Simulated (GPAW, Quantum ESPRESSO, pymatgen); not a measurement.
# Which functional reproduces the cell of YCo5?

A determination of YCo5 (Zeitschrift fuer Metallkunde 82 73 1991; from the Crystallography Open Database) has the symmetry P6/mmm by its coordinates and, in the standard setting, a = 4.9510 Å, c = 3.9750 Å; the temperature isn't stated. Of 1 other database entry left by a screen for date, conditions and known doubts (one for each paper, copies merged, outliers from papers on other subjects dropped), 1 agrees within 0.3 % on the edges; its volume differs by -0.3 %. An edge of 4.945 Å at 290 K is reported in arxiv:1806.04650. The runs start from another database entry of the same phase, not among these (a = 4.9140 Å, c = 3.9820 Å). The calculations give a static lattice, without the thermal and zero-point expansion that the measured cell holds, so a cell somewhat smaller than measured can be the better one. Measured, YCo5 is ferro- or ferrimagnetic below 975 K (arxiv:1806.04650), and the spin runs start from parallel moments. How near does each level of theory come, and at what cost?

Main program and level: Quantum ESPRESSO 7.5; plane-wave DFT, scalar-relativistic, without spin-orbit coupling; levels PBEsol, LDA, vdW-DF-cx and PBEsol-D3(BJ), program as each step says.

### Step 1. Set-up

It takes space group P6/mmm (No. 191, hexagonal). The conventional cell has a = 4.914 Å, b = 4.914 Å, c = 3.982 Å, α = 90.00°, β = 90.00°, γ = 120.00°. Nearest to Y lie 18 Co at 2.84 to 3.16 Å. Co has 9 Co at 2.44 to 2.84 Å and 3 Y at 2.84 Å nearest. Nearest to Co lie 8 Co at 2.44 to 2.46 Å and 4 Y at 3.16 Å. Farther neighbours are not listed.

Structure file:

```cif
data_structure
_symmetry_space_group_name_H-M 'P6/mmm'
_symmetry_Int_Tables_number 191
_cell_length_a 4.9140
_cell_length_b 4.9140
_cell_length_c 3.9820
_cell_angle_alpha 90.000
_cell_angle_beta 90.000
_cell_angle_gamma 120.000
_cell_volume 83.27
loop_
_atom_site_label
_atom_site_type_symbol
_atom_site_symmetry_multiplicity
_atom_site_Wyckoff_symbol
_atom_site_fract_x
_atom_site_fract_y
_atom_site_fract_z
_atom_site_occupancy
Y1 Y 1 a 0.00000 0.00000 0.00000 1
Co1 Co 2 c 0.33333 0.66667 0.00000 1
Co2 Co 3 g 0.50000 0.00000 0.50000 1
```

### Step 2. PBEsol, the base run (Quantum ESPRESSO, GBRV 1.5 ultrasoft)

The work starts with PBEsol at the base settings of this series. The cutoff is 544 eV.

File pw.in:

```
&control
  calculation = 'vc-relax'
  pseudo_dir = './'
  outdir = './tmp'
  disk_io = 'none'
  tstress = .true.
  tprnfor = .true.
  forc_conv_thr = 3.89e-04
  etot_conv_thr = 1.0e-4
  nstep = 60
/
&system
  ibrav = 0
  nat = 6
  ntyp = 2
  ecutwfc = 40
  ecutrho = 240
  occupations = 'smearing'
  smearing = 'fd'
  degauss = 0.00367
  nspin = 2
  starting_magnetization(2) = 0.40
/
&electrons
  conv_thr = 3.0e-08
  mixing_beta = 0.4
  electron_maxstep = 120
/
&ions
/
&cell
  press_conv_thr = 0.15
/
ATOMIC_SPECIES
  Y 88.906 y_pbesol_v1.4.uspp.F.UPF
  Co 58.933 co_pbesol_v1.2.uspp.F.UPF
CELL_PARAMETERS angstrom
  4.91400000 0.00000000 0.00000000
  -2.45700000 4.25564883 0.00000000
  0.00000000 0.00000000 3.98200000
ATOMIC_POSITIONS crystal
  Y 0.00000000 0.00000000 0.00000000
  Co 0.33333333 0.66666667 0.00000000
  Co 0.66666667 0.33333333 0.00000000
  Co 0.50000000 0.00000000 0.50000000
  Co 0.50000000 0.50000000 0.50000000
  Co 0.00000000 0.50000000 0.50000000
K_POINTS automatic
  8 8 8 0 0 0
```

Command:

```sh
> OMP_NUM_THREADS=1 mpirun -n 4 pw.x -nk 4 -in pw.in > pw.x.log
```

Output:

```text
Program PWSCF v.7.5 starts

     This program is part of the open-source Quantum ESPRESSO suite
     for quantum simulation of materials; please cite
         "P. Giannozzi et al., J. Phys.:Condens. Matter 21 395502 (2009);
         "P. Giannozzi et al., J. Phys.:Condens. Matter 29 465901 (2017);
         "P. Giannozzi et al., J. Chem. Phys. 152 154105 (2020);
          URL
     in publications or presentations arising from this work. More details at

     Parallel version (MPI & OpenMP), running on       4 processor cores
     Number of MPI processes:                 4
     Threads/MPI process:                     1

     MPI processes distributed on     1 nodes
     102332 MiB available memory on the printing compute node when the environment starts

     Current dimensions of program PWSCF are:
     Max number of different atomic species (ntypx) = 10
     Max number of k-points (npk) =  40000
     Max angular momentum in pseudopotentials (lmaxx) =  4
     Message from routine setup:
     using ibrav=0 with symmetry is DISCOURAGED, use correct ibrav instead

     K-points division:     npool     =       4
     Subspace diagonalization in iterative solution of the eigenvalue problem:
     a serial algorithm will be used

     G-vector sticks info
     --------------------
     sticks:   dense  smooth     PW     G-vecs:    dense   smooth      PW
     Sum        1417     955    283                35401    19189    3167

     Using Slab Decomposition

     bravais-lattice index     =            0
     lattice parameter (alat)  =       9.2861  a.u.
     unit-cell volume          =     561.9514 (a.u.)^3
     number of atoms/cell      =            6
     number of atomic types    =            2
     number of electrons       =        96.00
     number of Kohn-Sham states=           58
     kinetic-energy cutoff     =      40.0000  Ry
     charge density cutoff     =     240.0000  Ry
     scf convergence threshold =      3.0E-08
     mixing beta               =       0.4000
     number of iterations used =            8  plain     mixing
     energy convergence thresh.=      1.0E-04
     force convergence thresh. =      3.9E-04
     press convergence thresh. =      1.5E-01
     Exchange-correlation= SLA  PW   PSX  PSC
                           (   1   4  10   8   0   0   0)
     nstep                     =           60

     celldm(1)=   9.286114  celldm(2)=   0.000000  celldm(3)=   0.000000
     celldm(4)=   0.000000  celldm(5)=   0.000000  celldm(6)=   0.000000

     crystal axes: (cart. coord. in units of alat)
               a(1) = (   1.000000   0.000000   0.000000 )
               a(2) = (  -0.500000   0.866025   0.000000 )
               a(3) = (   0.000000   0.000000   0.810338 )

     reciprocal axes: (cart. coord. in units 2 pi/alat)
               b(1) = (  1.000000  0.577350 -0.000000 )
               b(2) = (  0.000000  1.154701  0.000000 )
               b(3) = (  0.000000 -0.000000  1.234053 )

     PseudoPot. # 1 for Y  read from file:
     ./y_pbesol_v1.4.uspp.F.UPF
     Pseudo is Ultrasoft + core correction, Zval = 11.0
     Generated by new atomic code, or converted to UPF format
     Using radial grid of  885 points,  6 beta functions with:
                l(1) =   0
                l(2) =   0
                l(3) =   1
                l(4) =   1
                l(5) =   2
                l(6) =   2
     Q(r) pseudized with  8 coefficients,  rinner =    1.200   1.200   1.200
                                                       1.200   1.200

     PseudoPot. # 2 for Co read from file:
     ./co_pbesol_v1.2.uspp.F.UPF
     Pseudo is Ultrasoft + core correction, Zval = 17.0
     Generated by new atomic code, or converted to UPF format
     Using radial grid of  863 points,  6 beta functions with:
                l(1) =   0
                l(2) =   0
                l(3) =   1
                l(4) =   1
[...]
Q(r) pseudized with  8 coefficients,  rinner =    1.200   1.200   1.200
                                                       1.200   1.200

     atomic species   valence    mass     pseudopotential
     Y                11.00    88.90600     Y ( 1.00)
     Co               17.00    58.93300     Co( 1.00)

     Starting magnetic structure
     atomic species   magnetization
     Y               0.000
     Co              0.400

     24 Sym. Ops., with inversion, found

   Cartesian axes

     site n.     atom                  positions (alat units)
         1        Y      tau(   1) = (   0.0000000   0.0000000   0.0000000  )
         2        Co     tau(   2) = (  -0.0000000   0.5773503   0.0000000  )
         3        Co     tau(   3) = (   0.5000000   0.2886751   0.0000000  )
         4        Co     tau(   4) = (   0.5000000   0.0000000   0.4051689  )
         5        Co     tau(   5) = (   0.2500000   0.4330127   0.4051689  )
         6        Co     tau(   6) = (  -0.2500000   0.4330127   0.4051689  )

     number of k points=    50  Fermi-Dirac smearing, width (Ry)=  0.0037
     [... k-point list left out ...]

     Dense  grid:    35401 G-vectors     FFT dimensions: (  45,  45,  40)

     Smooth grid:    19189 G-vectors     FFT dimensions: (  40,  40,  32)

[...]
1.200   1.200

     atomic species   valence    mass     pseudopotential
     Y                11.00    88.90600     Y ( 1.00)
     Co               17.00    58.93300     Co( 1.00)

     Starting magnetic structure
     atomic species   magnetization
     Y              -0.020
     Co              0.101

     24 Sym. Ops., with inversion, found

   Cartesian axes

     site n.     atom                  positions (alat units)
         1        Y      tau(   1) = (  -0.0000000   0.0000000  -0.0000000  )
         2        Co     tau(   2) = (  -0.0000000   0.5686463   0.0000000  )
         3        Co     tau(   3) = (   0.4924621   0.2843231  -0.0000000  )
         4        Co     tau(   4) = (   0.4924621  -0.0000000   0.3961405  )
         5        Co     tau(   5) = (   0.2462311   0.4264847   0.3961405  )
         6        Co     tau(   6) = (  -0.2462311   0.4264847   0.3961405  )

     number of k points=    50  Fermi-Dirac smearing, width (Ry)=  0.0037
     [... k-point list left out ...]

     Dense  grid:    33397 G-vectors     FFT dimensions: (  45,  45,  40)

     Smooth grid:    18221 G-vectors     FFT dimensions: (  40,  40,  30)

     Estimated max dynamical RAM per process >     121.48 MB

     Estimated total dynamical RAM >     436.99 MB

     Check: negative core charge=   -0.000027
     Generating pointlists ...

     Initial potential from superposition of free atoms

     starting charge      90.9958, renormalised to      96.0000
     Starting wfcs are   78 randomized atomic wfcs

[...]
per-process dynamical memory:    93.1 Mb

     Self-consistent Calculation

[...]
c_bands:  1 eigenvalues not converged
     c_bands:  1 eigenvalues not converged
     c_bands:  1 eigenvalues not converged
     c_bands:  1 eigenvalues not converged
     c_bands:  1 eigenvalues not converged
[...]
total energy              =   -1584.05947541 Ry
[...]
iteration # 16     ecut=    40.00 Ry     beta= 0.40
     Davidson diagonalization with overlap
     ethr =  1.66E-10,  avg # of iterations =  2.8

     total cpu time spent up to now is      601.5 secs

     total energy              =   -1584.05947544 Ry
     estimated scf accuracy    <       0.00000014 Ry

     total magnetization       =     7.08 Bohr mag/cell
     absolute magnetization    =     8.52 Bohr mag/cell

     iteration # 17     ecut=    40.00 Ry     beta= 0.40
     Davidson diagonalization with overlap
     ethr =  1.48E-10,  avg # of iterations =  2.2

     total cpu time spent up to now is      606.4 secs

     total energy              =   -1584.05947545 Ry
     estimated scf accuracy    <          7.9E-09 Ry

     total magnetization       =     7.08 Bohr mag/cell
     absolute magnetization    =     8.52 Bohr mag/cell

     iteration # 18     ecut=    40.00 Ry     beta= 0.40
     Davidson diagonalization with overlap
     ethr =  8.20E-12,  avg # of iterations =  2.7

     total cpu time spent up to now is      612.0 secs

     total energy              =   -1584.05947545 Ry
     estimated scf accuracy    <          2.1E-09 Ry

     total magnetization       =     7.08 Bohr mag/cell
     absolute magnetization    =     8.52 Bohr mag/cell

     iteration # 19     ecut=    40.00 Ry     beta= 0.40
     Davidson diagonalization with overlap
     ethr =  2.14E-12,  avg # of iterations =  2.8

     total cpu time spent up to now is      617.1 secs

     total energy              =   -1584.05947545 Ry
     estimated scf accuracy    <          5.0E-10 Ry

     total magnetization       =     7.08 Bohr mag/cell
     absolute magnetization    =     8.52 Bohr mag/cell

     iteration # 20     ecut=    40.00 Ry     beta= 0.40
     Davidson diagonalization with overlap
     ethr =  5.17E-13,  avg # of iterations =  2.5

     Magnetic moment per site  (integrated on atomic sphere of radius R)
[...]
atom   2 (R=0.202)  charge= 15.4593  magn=  1.5406
     atom   3 (R=0.202)  charge= 15.4593  magn=  1.5406
     atom   4 (R=0.202)  charge= 15.4482  magn=  1.5645
     atom   5 (R=0.202)  charge= 15.4482  magn=  1.5645
     atom   6 (R=0.202)  charge= 15.4482  magn=  1.5645

     total cpu time spent up to now is      622.1 secs

     End of self-consistent calculation
     [... eigenvalues left out ...]
     the Fermi energy is    16.6084 ev

!    total energy              =   -1584.05947545 Ry
     estimated scf accuracy    <          3.7E-11 Ry
     smearing contrib. (-TS)   =      -0.00596042 Ry
     internal energy E=F+TS    =   -1584.05351503 Ry

     The total energy is F=E-TS. E is the sum of the following terms:
     one-electron contribution =    -986.97135576 Ry
     hartree contribution      =     548.02096397 Ry
     xc contribution           =    -189.04707541 Ry
     ewald contribution        =    -956.05604784 Ry

     total magnetization       =     7.08 Bohr mag/cell
     absolute magnetization    =     8.52 Bohr mag/cell

     convergence has been achieved in  20 iterations

     Forces acting on atoms (cartesian axes, Ry/au):

[...]
atom    2 type  2   force =    -0.00000000   -0.00000000   -0.00000000
     atom    3 type  2   force =    -0.00000000   -0.00000000   -0.00000000
     atom    4 type  2   force =     0.00000000   -0.00000000    0.00000000
     atom    5 type  2   force =    -0.00000000    0.00000000   -0.00000000
     atom    6 type  2   force =    -0.00000000    0.00000000   -0.00000000

     Total force =     0.000000     Total SCF correction =     0.000000

     Computing stress (Cartesian axis) and pressure

          total   stress  (Ry/bohr**3)                   (kbar)     P=        0.29
   0.00000117   0.00000000   0.00000000            0.17        0.00        0.00
   0.00000000   0.00000117   0.00000000            0.00        0.17        0.00
   0.00000000   0.00000000   0.00000349            0.00        0.00        0.51

     Message from routine punch:
     Nothing written, as per user request (disk_io='none')

     [... timings left out ...]
=------------------------------------------------------------------------------=
   JOB DONE.
=------------------------------------------------------------------------------=
```

It took 10 min on 4 MPI ranks of Intel Xeon 6975P-C (Granite Rapids), shared host; peak memory 0.65 GiB; 42 min of CPU time.

Step by step:

```csv
step,energy less that of the first step (eV),largest force (eV/Å),volume (Å³)
1,0.0000,0.0000,83.27
2,-0.1049,0.0000,79.98
3,-0.1117,0.0000,78.99
4,-0.1118,0.0000,78.96
5,-0.1118,0.0000,78.96
6,-0.1118,0.0000,78.97
7,-0.1118,0.0000,79.00
8,-0.1118,0.0000,78.98
9,-0.1096,0.0000,78.98
```

```csv
"conventional cell, symmetrised",before,after,change
a (Å),4.914,4.840,-1.5 %
b (Å),4.914,4.840,-1.5 %
c (Å),3.982,3.893,-2.2 %
volume (Å³/atom),13.88,13.16,-5.2 %
```

The relaxed structure:

```
Y Co
1.0
     4.83992    0.00000    0.00000
    -2.41996    4.19149    0.00000
     0.00000    0.00000    3.89327
Y Co
1 5
Direct
  0.00000 0.00000 0.00000
  0.33333 0.66667 0.00000
  0.66667 0.33333 0.00000
  0.50000 0.00000 0.50000
  0.50000 0.50000 0.50000
  0.00000 0.50000 0.50000
```

Quantum ESPRESSO ends a cell relaxation with one calculation on a basis chosen anew, whose energy isn't comparable with those of the walk. The program keeps the symmetry of the start, so no distortion to lower symmetry was tested.

Conventional cell: a = 4.8399 Å (-2.24 %), c = 3.8933 Å (-2.06 %); volume 13.163 Å³ an atom; total moment 7.08 μB a primitive cell.

PBEsol: volume error -6.4 %.

### Step 3. LDA

LDA binds too strongly as a rule, so it should give a small cell.

pw.in: that of step 2 with these lines changed.

```diff
@@ -34,4 +34,4 @@
 ATOMIC_SPECIES
-  Y 88.906 y_pbesol_v1.4.uspp.F.UPF
-  Co 58.933 co_pbesol_v1.2.uspp.F.UPF
+  Y 88.906 y_lda_v1.4.uspp.F.UPF
+  Co 58.933 co_lda_v1.2.uspp.F.UPF
 CELL_PARAMETERS angstrom
```

Output:

```text
[banner, memory and clock lines left out]
Program PWSCF v.7.5 starts

          URL

     Message from routine setup:
     using ibrav=0 with symmetry is DISCOURAGED, use correct ibrav instead

     G-vector sticks info

     bravais-lattice index     =            0
     lattice parameter (alat)  =       9.2861  a.u.
     unit-cell volume          =     561.9514 (a.u.)^3
     number of atoms/cell      =            6
[...]
Computing stress (Cartesian axis) and pressure

          total   stress  (Ry/bohr**3)                   (kbar)     P=        1.49
[...]
0.00000000   0.00000971  -0.00000000            0.00        1.43       -0.00
  -0.00000000  -0.00000000   0.00001093           -0.00       -0.00        1.61

     Message from routine punch:
     Nothing written, as per user request (disk_io='none')

     [... timings left out ...]
[key lines of the parts left out:]
!    total energy              =   -1584.57642412 Ry
total magnetization       =     6.66 Bohr mag/cell
the Fermi energy is    17.1097 ev
convergence has been achieved in  25 iterations
```

It took 11 min on 4 MPI ranks; peak memory 0.65 GiB.

Conventional cell: a = 4.7697 Å (-3.66 %), c = 3.8553 Å (-3.01 %); volume 12.660 Å³ an atom; total moment 6.66 μB a primitive cell.

LDA: volume error -10.0 %, against -6.4 % for PBEsol; the edges move by 1.45 % at most.

### Step 4. vdW-DF-cx

vdW-DF-cx is a nonlocal functional that holds dispersion in the density itself; it runs on the PBE potentials.

pw.in: that of step 3 with these lines changed.

```diff
@@ -20,2 +20,3 @@
   degauss = 0.00367
+  input_dft = 'vdw-df-cx'
   nspin = 2
@@ -34,4 +35,4 @@
 ATOMIC_SPECIES
-  Y 88.906 y_lda_v1.4.uspp.F.UPF
-  Co 58.933 co_lda_v1.2.uspp.F.UPF
+  Y 88.906 y_pbe_v1.4.uspp.F.UPF
+  Co 58.933 co_pbe_v1.2.uspp.F.UPF
 CELL_PARAMETERS angstrom
```

Output:

```text
[banner, memory and clock lines left out]
Program PWSCF v.7.5 starts

          URL

     IMPORTANT: XC functional enforced from input :
     Exchange-correlation= VDW-DF-CX
                           (   1   4  27   0   1   0   0)
     Any further DFT definition will be discarded
     Please, verify this is what you really want

     Message from routine setup:
[...]
Message from routine punch:
     Nothing written, as per user request (disk_io='none')

     [... timings left out ...]
Note: The following floating-point exceptions are signalling: IEEE_UNDERFLOW_FLAG IEEE_DENORMAL
Note: The following floating-point exceptions are signalling: IEEE_UNDERFLOW_FLAG IEEE_DENORMAL
Note: The following floating-point exceptions are signalling: IEEE_UNDERFLOW_FLAG IEEE_DENORMAL
Note: The following floating-point exceptions are signalling: IEEE_UNDERFLOW_FLAG IEEE_DENORMAL
[key lines of the parts left out:]
!    total energy              =   -1584.16748423 Ry
total magnetization       =     7.01 Bohr mag/cell
the Fermi energy is    16.6354 ev
convergence has been achieved in  21 iterations
```

It took 11 min on 4 MPI ranks; peak memory 0.8 GiB; 42 min of CPU time.

Conventional cell: a = 4.8398 Å (-2.25 %), c = 3.8954 Å (-2.00 %); volume 13.170 Å³ an atom; total moment 7.01 μB a primitive cell.

vdW-DF-cx: volume error -6.4 %, against -6.4 % for PBEsol; the edges move by 0.05 % at most.

[end of part 1 of 2]

[Logs are printed without paths, hosts, clocks, repeated set-up lines and the standing remarks that a program may print on its own settings, such as how far it seeks lower states.]

[Hosts, paths, dates, database ids (printed as entryN), source tags and the programs' standing remarks are cut or masked in the printed files.]

[Quantum ESPRESSO's closing line is left out.]
